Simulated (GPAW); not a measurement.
**Quasiparticle gap of AlGaP2 (P-4m2) in GPAW**

Aim: the G0W0 gap of AlGaP2 (P-4m2) on LDA, step by step.

Method: LDA and many-body steps on it, plane waves, in GPAW 26.7.0.

## Step 1: The starting structure

Symmetry: P-4m2, No. 115, tetragonal system. Conventional cell: a = 3.865 Å, b = 3.865 Å, c = 5.456 Å, α = 90.00°, β = 90.00°, γ = 90.00°. Al has 4 P at 2.36 Å nearest. Ga has 4 P at 2.37 Å nearest. P has 2 Al at 2.36 Å and 2 Ga at 2.37 Å nearest. Farther neighbours are not listed.

The cell and positions are those that the Materials Project relaxed with its own functionals (PBE, PBE+U or r2SCAN), kept fixed.

## Step 2: Ground state

This step: GPAW 26.7.0; DFT, LDA, plane waves, PAW.

The ground-state density comes first.

run.py

```python
import json
import numpy as np
from gpaw.mpi import world
from ase import Atoms
from gpaw import GPAW, PW, FermiDirac

atoms = Atoms(['Al', 'Ga', 'P', 'P'],
    cell=[[3.8654923400, 0.0000000000, 0.0000000000],
      [0.0000000000, 3.8654923400, 0.0000000000],
      [0.0000000000, 0.0000000000, 5.4556078100]],
    scaled_positions=[[0.5000000000, 0.5000000000, 0.5000000000],
      [0.0000000000, 0.0000000000, 0.0000000000],
      [0.0000000000, 0.5000000000, 0.2503912000],
      [0.5000000000, 0.0000000000, 0.7496088000]],
    pbc=(True, True, True))
calc = GPAW(mode=PW(450),
    xc='LDA',
    kpts={'size': (6, 6, 4), 'gamma': True},
    occupations=FermiDirac(0.001),
    nbands=-8,
    convergence={'density': 1e-6, 'bands': -3},
    maxiter=100,
    txt='gs.txt')
atoms.calc = calc
res = {'energy': atoms.get_potential_energy()}
kpts = calc.get_ibz_k_points()
res['kpts'] = kpts
res['eigenvalues'] = [calc.get_eigenvalues(kpt=k) for k in range(len(kpts))]
res['n_electrons'] = calc.get_number_of_electrons()
calc.write('gs.gpw')

if world.rank == 0:
    with open('result.json', 'w') as f:
        json.dump(res, f, default=lambda x: x.tolist())
```

Command:

```sh
> mpirun -n 4 gpaw python run.py
```

Numbers of over 12 decimals in the logs are rounded to 6 here.

Output:

```text
__  _  _
 | _ |_)|_||  |
 |__||  | ||/\| - 26.7.0

Input parameters:
  mode=PW(ecut=450.000000),
  convergence={'density': 1e-06, 'bands': -3},
  kpts=MonkhorstPack(size=(6, 6, 4), gamma=True),
  maxiter=100,
  nbands=-8,
  occupations=Occupations(name='fermi-dirac', width=0.001, fixmagmom=False),
  xc=XC(name='LDA')
  [... matrices ...]
Diagonalizing LCAO Hamiltonian
Converting LCAO to pw mode
   .--------.
  /|        |
 * |        |
 | |        |
 | | P      |
 | |  Al    |
 |P|        |
 | .--------.
 |/        /
 Ga-------*

Atoms  # Å, Bohr magnetons
|   | symbol |        x |        y |        z |    initial magnetic moments |
| 0 |     Al | 1.932746 | 1.932746 | 2.727804 | ( 0.0000,  0.0000,  0.0000) |
| 1 |     Ga | 0.000000 | 0.000000 | 0.000000 | ( 0.0000,  0.0000,  0.0000) |
| 2 |      P | 0.000000 | 1.932746 | 1.366036 | ( 0.0000,  0.0000,  0.0000) |
| 3 |      P | 1.932746 | 0.000000 | 4.089572 | ( 0.0000,  0.0000,  0.0000) |

Unit cell  # Å
| periodic |        x |        y |        z |  lengths |    angles |
|      yes | 3.865492 | 0.000000 | 0.000000 | 3.865492 | 90.000000 |
|      yes | 0.000000 | 3.865492 | 0.000000 | 3.865492 | 90.000000 |
|      yes | 0.000000 | 0.000000 | 5.455608 | 5.455608 | 90.000000 |

Number of symmetries: 8
Symmetry operations  # r_c * U_cc + t_c -> r_c
|   | kind |            matrix            |
| 0 |  E   |  1, 0, 0,  0, 1, 0,  0, 0, 1 |
| 1 |  σ   |  1, 0, 0,  0,-1, 0,  0, 0, 1 |
| 2 |  C2  |  0, 1, 0,  1, 0, 0,  0, 0,-1 |
| 3 |  S4  |  0, 1, 0, -1, 0, 0,  0, 0,-1 |
| 4 |  S4  |  0,-1, 0,  1, 0, 0,  0, 0,-1 |
| 5 |  C2  |  0,-1, 0, -1, 0, 0,  0, 0,-1 |
| 6 |  σ   | -1, 0, 0,  0, 1, 0,  0, 0, 1 |
| 7 |  C2  | -1, 0, 0,  0,-1, 0,  0, 0, 1 |

BZ-sampling:
  Number of BZ points: 144
  Number of IBZ points: 30

  Monkhorst-Pack size: [6, 6, 4]
  Monkhorst-Pack shift: [0.083333, 0.083333, 0.125]

K-points  # in reciprocal-cell coordinates
|     |                                coordinates |     weight |
|   0 | (  0.00000000,   0.00000000,   0.00000000) | 0.00694444 |
|   1 | (  0.00000000,   0.00000000,   0.25000000) | 0.01388889 |
|   2 | (  0.00000000,   0.00000000,   0.50000000) | 0.00694444 |
|   3 | (  0.16666667,   0.00000000,   0.00000000) | 0.02777778 |
|   4 | (  0.16666667,   0.00000000,   0.25000000) | 0.05555556 |
|   5 | (  0.16666667,   0.00000000,   0.50000000) | 0.02777778 |
|   6 | (  0.16666667,   0.16666667,   0.00000000) | 0.02777778 |
|   7 | (  0.16666667,   0.16666667,   0.25000000) | 0.05555556 |
|   8 | (  0.16666667,   0.16666667,   0.50000000) | 0.02777778 |
|   9 | (  0.33333333,   0.00000000,   0.00000000) | 0.02777778 |
| ... |                                            |            |
|  29 | (  0.50000000,   0.50000000,   0.50000000) | 0.00694444 |

Plane wave coefficients: 1789
Cutoff: 450.000000 eV

Spin-components: 1 (collinear spins)
Bands:           16
Projectors:      20
Spin-degeneracy: 2
Datatype:        complex128

  Storage: CPU
  Wave functions: 13_724_160 bytes (3_431_040 per core)
  Projectors: 24_017_280 bytes (6_004_320 per core)
  [... matrices ...]
Parallelization:
  kpt:    4
  domain: 1
  band:   1

Density:
  Valence electrons: 16.0
  Components: 1
  Grid points: [20 20 27]
  Charge: 0.0  # |e|

Potential:
  Grid points: [20 20 27]

species:
  Al:
    name:    Aluminium
    Z:       13.0
    valence: 3
    core:    10
    charge:  0.0  # [|e|]
    compensation charges:
      type: gauss
      rc: 0.34  # [Å]
      lmax: 2
    cutoffs:
      filter: 1.91  # [Å]
      core: 2.36  # [Å]
    projectors
    | kind |    occ | energy [eV] | rcut [Å] |
    |   3s |  2.000 |      -7.830 |    1.085 |
    |   3p |  1.000 |      -2.783 |    1.085 |
    |    s |        |      19.382 |    1.085 |
    |    p |        |      24.428 |    1.085 |
    |    d |        |       0.000 |    1.085 |

    Using partial waves for Al as LCAO basis

  Ga:
    name:    Gallium
    Z:       31.0
    valence: 3
    core:    28
    charge:  0.0  # [|e|]
    compensation charges:
      type: gauss
      rc: 0.37  # [Å]
      lmax: 2
    cutoffs:
      filter: 2.06  # [Å]
      core: 4.17  # [Å]
    projectors
    | kind |    occ | energy [eV] | rcut [Å] |
    |   4s |  2.000 |      -9.167 |    1.164 |
    |   4p |  1.000 |      -2.734 |    1.164 |
    |    s |        |      18.045 |    1.164 |
    |    p |        |      24.478 |    1.164 |
    |    d |        |       0.000 |    1.164 |

    Using partial waves for Ga as LCAO basis

  P:
    name:    Phosphorus
    Z:       15.0
    valence: 5
    core:    10
    charge:  0.0  # [|e|]
    compensation charges:
      type: gauss
      rc: 0.30  # [Å]
      lmax: 2
    cutoffs:
      filter: 1.69  # [Å]
      core: 1.81  # [Å]
    projectors
    | kind |    occ | energy [eV] | rcut [Å] |
    |   3s |  2.000 |     -14.015 |    0.953 |
    |   3p |  3.000 |      -5.596 |    0.953 |
    |    s |        |      13.197 |    0.953 |
    |    p |        |      21.615 |    0.953 |
    |    d |        |       0.000 |    0.953 |

    Using partial waves for P as LCAO basis

Reference energy: -77931.689025  # eV

eigensolver:
  PPCG
  Converge bands: -3
  niter=2

density mixing:
  MSR1-Mixer
  Pratt-step length: 0.05
  Maximum mixing coefficient: 0.75
  Old densities: 10
  SVD Regularization: 0.005
  Good broyden scale: 1.0
  Trust region scale: 1.0
  Backstep threshold: 4.0
  History deletion threshold: 6.0
  Fourier metric: weight=20.0, sigma=0.015

occupation numbers:
  Fermi-Dirac:
    width: 0.0010  # eV

poisson solver:
  ecut: 3600.000000  # eV

xc functional:
  name: None

Initialization done in: 0.965 s

convergence criteria:
- Maximum integral of absolute [dens]ity change: 1e-06 electrons / valence electron
- Maximum [total energy] change in last 3 cyles: 0.0005 eV / valence electron
- Maximum integral of absolute [eigenst]ate change: 4e-08 eV^2 / valence electron
maximum number of iterations: 100

SCF iterations
|iter     |     time |      energy | eigst |  dens |
|iter:   1|  |  -22.274588 | +0.79 |       |
|iter:   2|  |  -22.182436 | -0.80 | -0.81 |
|iter:   3|  |  -21.737026 | -1.29 | -0.84 |
|iter:   4|  |  -21.730616 | -2.43 | -1.51 |
|iter:   5|  |  -21.729217c| -3.11 | -2.03 |
|iter:   6|  |  -21.729016c| -4.24 | -2.46 |
|iter:   7|  |  -21.729031c| -5.79 | -2.93 |
|iter:   8|  |  -21.729031c| -7.24 | -3.86 |
|iter:   9|  |  -21.729031c| -7.65c| -4.41 |
|iter:  10|  |  -21.729031c| -8.34c| -5.38 |
|iter:  11|  |  -21.729031c| -8.83c| -6.13c|

Converged in 11 steps
SCF loop duration: 3.285 s (0.299 s/step)
Energy contributions relative to reference atoms: (reference = -77931.689025)
  [... matrices ...]
Energy contributions:
  Kinetic:          37.699219
  Coulomb:         -33.365462
  Zero:             -0.005246
  External:          0.000000
  Xc:              -26.057542
  Entropy:          -0.000000
  Spinorbit:         0.000000
  ----------------------------
  Free energy:     -21.729031
  Extrapolated:    -21.729031

dipole moment: (-20.363314, -20.363314, -13.984348)  # |e|*Ang

Fermi level: 5.144
Eigenvalues  # (at kpt = [0.000, 0.000, 0.000])
| band index |      eig [eV] | occ [0-2] |
|          0 |        -7.636 |     2.000 |
|          1 |        -5.026 |     2.000 |
|          2 |        -1.706 |     2.000 |
|          3 |         1.950 |     2.000 |
|          4 |         1.950 |     2.000 |
|          5 |         4.302 |     2.000 |
|          6 |         4.345 |     2.000 |
|          7 |         4.345 |     2.000 |
|          8 |         5.896 |     0.000 |
|          9 |         6.073 |     0.000 |
|         10 |         7.016 |     0.000 |
|         11 |         8.497 |     0.000 |
|         12 |         8.500 |     0.000 |
|         13 |         8.500 |     0.000 |
|         14 |        13.508 |     0.000 |
|         15 |        13.631 |     0.000 |

Gap: 1.490 eV
Transition (v -> c):
  (s=0, k=0, n=7, [0.00, 0.00, 0.00]) -> (s=0, k=27, n=8, [0.50, 0.50, 0.00])
Direct/indirect transitions are different
Direct gap: 1.551 eV
Transition at: (s=0, k=0, n=7, [0.00, 0.00, 0.00])
# Writing to gs.gpw (mode='')
  [... matrices ...]
```

Wall time 6 s (4 MPI ranks of Arm Neoverse V1, shared host); peak memory 0.63 GiB; 24 s of CPU time.

Numbers from this step:

```
total energy               : -21.73 eV
gap                        : 1.490 eV
k of the valence top       : 0, 0, 0
k of the conduction bottom : 0.5, 0.5, 0
least direct gap           : 1.551 eV
```

The gap is indirect, with the least direct gap 0.06 eV higher.

## Step 3: Empty states on the mesh, 4×4×2 mesh, 384 bands

The sums over transitions need many empty states on a uniform mesh; this step solves for them.

run.py

```python
import json
import numpy as np
from gpaw.mpi import world
from gpaw import GPAW

calc = GPAW('gs.gpw').fixed_density(kpts={'size': (4, 4, 2), 'gamma': True},
    parallel={'domain': 1, 'band': 1},
    txt='nscf.txt')
calc.diagonalize_full_hamiltonian(nbands=384)
calc.write('full.gpw', mode='all')
res = {}
kpts = calc.get_ibz_k_points()
res['kpts'] = kpts
res['eigenvalues'] = [calc.get_eigenvalues(kpt=k) for k in range(len(kpts))]
res['n_electrons'] = calc.get_number_of_electrons()

if world.rank == 0:
    with open('result.json', 'w') as f:
        json.dump(res, f, default=lambda x: x.tolist())
```

Command:

```sh
> mpirun -n 4 gpaw python run.py
```

Output:

```text
Diagonalizing LCAO Hamiltonian
Converting LCAO to pw mode
convergence criteria:
- Maximum integral of absolute [eigenst]ate change: 4e-08 eV^2 / valence electron
maximum number of iterations: 100

SCF iterations
|iter     |     time |      energy | eigst |  dens |
|iter:   1|  |             | +0.76 |       |
|iter:   2|  |             | -0.85 |       |
|iter:   3|  |             | -2.25 |       |
[...]
|iter:  13|  |             | -6.69 |       |
|iter:  14|  |             | -7.32 |       |
|iter:  15|  |             | -7.69c|       |
SCF steps: 15
  __  _  _
 | _ |_)|_||  |
 |__||  | ||/\| - 26.7.0

Input parameters:
  mode=PW(ecut=450.000000),
  convergence={'density': 1e-06, 'bands': -3},
  gpts=array([20, 20, 27]),
  kpts=MonkhorstPack(size=(4, 4, 2), gamma=True),
  maxiter=100,
  nbands=16,
  occupations=Occupations(name='fermi-dirac', width=0.001, fixmagmom=False),
  parallel={'domain': 1, 'band': 1},
  xc=XC(name='LDA')
Matrix size: 1787x1787
# Writing to full.gpw (mode='all')
  [... matrices ...]

timing:  # [seconds]
  Total: 18.110  # ━━━━━━━━━━━━━━━━━━━━━━━━━━━━━━━━━━━━━━━━━━━━━━━━━━━━━━━━━━
```

Elapsed: 22 s, on 4 MPI ranks; peak memory 1.7 GiB; 88 s of CPU time.

Numbers from this step:

```yaml
gap: 1.490 eV
k_of_the_valence_top: 0, 0, 0
k_of_the_conduction_bottom: 0.5, 0.5, 0
least_direct_gap: 1.551 eV
k_points_computed: 12
lowest_point_of_the_top_converged_band_above_the_valence_top: 148.2459 eV
```

On this mesh the gap is 1.490 eV.

## Step 4: Screening and self-energy, 4×4×2 mesh, 174 bands, screening to 96 eV

Now the one-shot GW correction: screening in the RPA, then the self-energy of the levels asked for.

This step: G0W0 on LDA, plane waves, PAW.

run.py

```python
import json
import numpy as np
from gpaw.mpi import world
from gpaw.response.g0w0 import G0W0

gw = G0W0('full.gpw',
    filename='gw',
    kpts=[0, 10],
    bands=(6, 10),
    ecut=96,
    nbands=174,
    integrate_gamma='WS',
    ppa=True)
gw.calculate()
res = {mode: {k: v for k, v in r.items() if k != 'sigma_eskwn'}
       for mode, r in gw.all_results.items()}

if world.rank == 0:
    with open('result.json', 'w') as f:
        json.dump(res, f, default=lambda x: x.tolist())
```

Command:

```sh
> mpirun -n 4 gpaw python run.py
```

Output:

```text
Using integrator: PointIntegrator
FrequencyGridDescriptor(from 0.000+0.000j to 0.000+27.211j eV, 2 points)
Nonperiodic BCs:  [False False False]
Using integrator: PointIntegrator
FrequencyGridDescriptor(from 0.000+0.000j to 0.000+27.211j eV, 2 points)
Nonperiodic BCs:  [False False False]
  ___  _ _ _
 |   || | | |
 | | || | | |
 |__ ||_____|
 |___|

BZ k-points: Symmetries present (total): 8

  [... matrices ...]
32 k-points: 4 x 4 x 2 Monkhorst-Pack grid + [1/8,1/8,1/4]
12 k-points in the irreducible part of the Brillouin zone
       k-points in crystal coordinates                weights
   0:     0.00000000    0.00000000    0.00000000          1/32
   1:     0.00000000    0.00000000    0.50000000          1/32
   2:     0.25000000    0.00000000    0.00000000          4/32
   3:     0.25000000    0.00000000    0.50000000          4/32
   4:     0.25000000    0.25000000    0.00000000          4/32
   5:     0.25000000    0.25000000    0.50000000          4/32
   6:     0.50000000    0.00000000    0.00000000          2/32
   7:     0.50000000    0.00000000    0.50000000          2/32
   8:     0.50000000    0.25000000    0.00000000          4/32
   9:     0.50000000    0.25000000    0.50000000          4/32
          ...
  11:     0.50000000    0.50000000    0.50000000          1/32

Distributing spins, k-points and bands (1 x 2 x 4) over 4 processes
Number of blocks: 1

Quasi particle states:
k-points (IBZ indices): [0, 10]
Band range: (6, 10)
  [... matrices ...]
Computational parameters:
Plane wave cut-off: 96 eV
Number of bands: 174
Coulomb cutoff: None
Broadening: 0.1 eV

fxc modes: GW
Kernel: RPA
Using Godby-Needs plasmon-pole approximation:
  Fitting energy: i*E0, E0 = 1.000 Hartree
Summing all q:

Calculating screened Coulomb potential
No Coulomb truncation
FrequencyGridDescriptor(from 0.000+0.000j to 0.000+27.211j eV, 2 points)
Removing empty qpoint cache files...

Calculating chi0 body with:
    Ground state adapter containing:
    Number of spins: 1
    Number of kpoints: 32
    Number of irreducible kpoints: 12
    Number of completely occupied states: 8
    Number of partially occupied states: 8
    Occupied states memory: 1.318359375 M / cpu

    Linear response parametrization:
    q_c: [0.0, 0.0, 0.0]
    Number of frequency points: 2
    Planewave cutoff: 96.0
    Number of bands: 174
    Number of planewaves: 181
    Broadening (eta): 1e-06
    comm.size: 4
    kncomm.size: 4
    blockcomm.size: 1

    Memory estimate of potentially large arrays:
        chi0_wGG: 0.999786 M / cpu
Integrating chi0 body.

Symmetries of q_c:
    Direct symmetries (Uq -> q): 8
    Indirect symmetries (TUq -> q): 8
In total 16 allowed symmetries.

  [... matrices ...]
12 groups of equivalent kpoints. 62.5% reduction.

Integral kind: response function
Integrating chi0 head and wings.

Symmetries of q_c:
    Direct symmetries (Uq -> q): 8
    Indirect symmetries (TUq -> q): 8
In total 16 allowed symmetries.

  [... matrices ...]
12 groups of equivalent kpoints. 62.5% reduction.

Integral kind: response function wings

Calculating chi0 body with:
    Ground state adapter containing:
    Number of spins: 1
    Number of kpoints: 32
    Number of irreducible kpoints: 12
    Number of completely occupied states: 8
    Number of partially occupied states: 8
    Occupied states memory: 1.318359375 M / cpu

    Linear response parametrization:
[... the further q-points ...]

Results:
f:      Occupation numbers
eps:     KS-eigenvalues [eV]
vxc:     KS vxc [eV]
exx:     Exact exchange [eV]
sigma:   Self-energies [eV]
dsigma:  Self-energy derivatives
Z:       Renormalization factors
qp:      QP-energies [eV]

k-point 0 (0): (0.000, 0.000, 0.000)                GW
band       f     eps     vxc     exx   sigma  dsigma       Z      qp
                                                                   GW
   6   1.000   4.345 -14.503 -16.187   1.262  -0.295   0.772   4.020
   7   1.000   4.345 -14.503 -16.187   1.262  -0.295   0.772   4.020
   8   0.000   5.896 -10.275  -6.222  -3.689  -0.255   0.797   6.186
   9   0.000   6.073 -12.677  -8.242  -3.589  -0.264   0.791   6.743

k-point 1 (10): (0.500, 0.500, 0.000)                GW
band       f     eps     vxc     exx   sigma  dsigma       Z      qp
                                                                   GW
   6   1.000   1.961 -13.098 -15.655   2.007  -0.312   0.762   1.543
   7   1.000   2.010 -12.944 -15.691   2.100  -0.318   0.759   1.519
   8   0.000   5.835  -9.940  -5.927  -3.648  -0.252   0.799   6.127
   9   0.000   5.835  -9.940  -5.927  -3.648  -0.252   0.799   6.127
```

Elapsed: 33 s, on 4 MPI ranks; peak memory 1.3 GiB.

Numbers from this step:

| Property | Result |
| --- | --- |
| G0W0 gap on the points computed | 2.107 eV |
| least direct G0W0 gap on the computed points | 2.166 eV |
| Z at the valence top | 0.7723 |
| Z at the conduction bottom | 0.7988 |
| starting gap on the mesh | 1.490 eV |
| k of the valence top | 0, 0, 0 |
| k of the conduction bottom | 0.5, 0.5, 0 |

The gap on the mesh goes from 1.49 eV to 2.11 eV, a correction of +0.62 eV.

Limits: finite bands, cutoff and mesh; no spin-orbit coupling; coarse k mesh. v1 is the top filled band, c1 the lowest empty one. The levels before and after the correction (eV, zero at the valence-band top of each column):

```tsv
	conduction bottom	valence top
Kohn-Sham	1.49	0.00
G0W0	2.11	0.00
```

```tsv
	level	energy (eV)
Kohn-Sham	Γ v2-v1	0.000
Kohn-Sham	Γ c1	1.551
Kohn-Sham	Γ c2	1.727
Kohn-Sham	(0.5 0.5 0) v2	-2.384
Kohn-Sham	(0.5 0.5 0) v1	-2.336
Kohn-Sham	(0.5 0.5 0) c1-c2	1.490
G0W0	Γ v2-v1	0.000
G0W0	Γ c1	2.166
G0W0	Γ c2	2.723
G0W0	(0.5 0.5 0) v2	-2.477
G0W0	(0.5 0.5 0) v1	-2.501
G0W0	(0.5 0.5 0) c1-c2	2.107
```

## Step 5: Where the time went

Times are wall times on 4 MPI ranks of Arm Neoverse V1, shared host, good to a factor of about two.

```tsv
step	time	share	memory (GiB)
ground state	6 s	10 %	0.63
empty states on the mesh	22 s	36 %	1.7
screening and self-energy	33 s	54 %	1.3
```

## Step 6: Outcome

```yaml
lda_gap: 1.49 eV, indirect
g0w0_gap_on_the_mesh: 2.11 eV
gw_settings: 4×4×2 mesh, 174 bands, screening to 96 eV, Godby-Needs plasmon pole
known_limits: not at the basis limit; no spin-orbit coupling; coarse k mesh
```

**Reading.** G0W0 moves the gap on the mesh from 1.49 eV to 2.11 eV (+0.62 eV), with Z of 0.77 and 0.80 at the edges. Only 2 of the mesh's irreducible points were corrected, so a valley elsewhere could overtake. Bands and cutoff are finite, so the gap is not at the basis limit. The miss can reach some tenths of an eV and take either sign; the mesh is an error of its own. These stock PAW sets were not made for GW; the filled d or f shell of Ga lies in the frozen core, which bears on start and correction. In the G0W0 run levels were corrected at 2 k points alone, so a gap called «on the mesh» is the least over those, and an edge elsewhere would be missed. The 4×4×2 mesh is coarse for this cell, which bears on the long-range parts of exchange and screening. The many-body steps are scalar-relativistic: spin-orbit coupling is not in them.

[Paths, hosts, dates, memory and timing lines, banners, echoed tables and standing remarks are left out of the program output.]

[Logs are printed without paths, hosts, clocks, repeated set-up lines and the standing remarks that a program may print on its own settings, such as how far it seeks lower states.]

[Runs of the session that timed out or met a known fault of the program may be left out.]

[Hosts, paths, dates, database ids (printed as entryN), source tags and the programs' standing remarks are cut or masked in the printed files.]
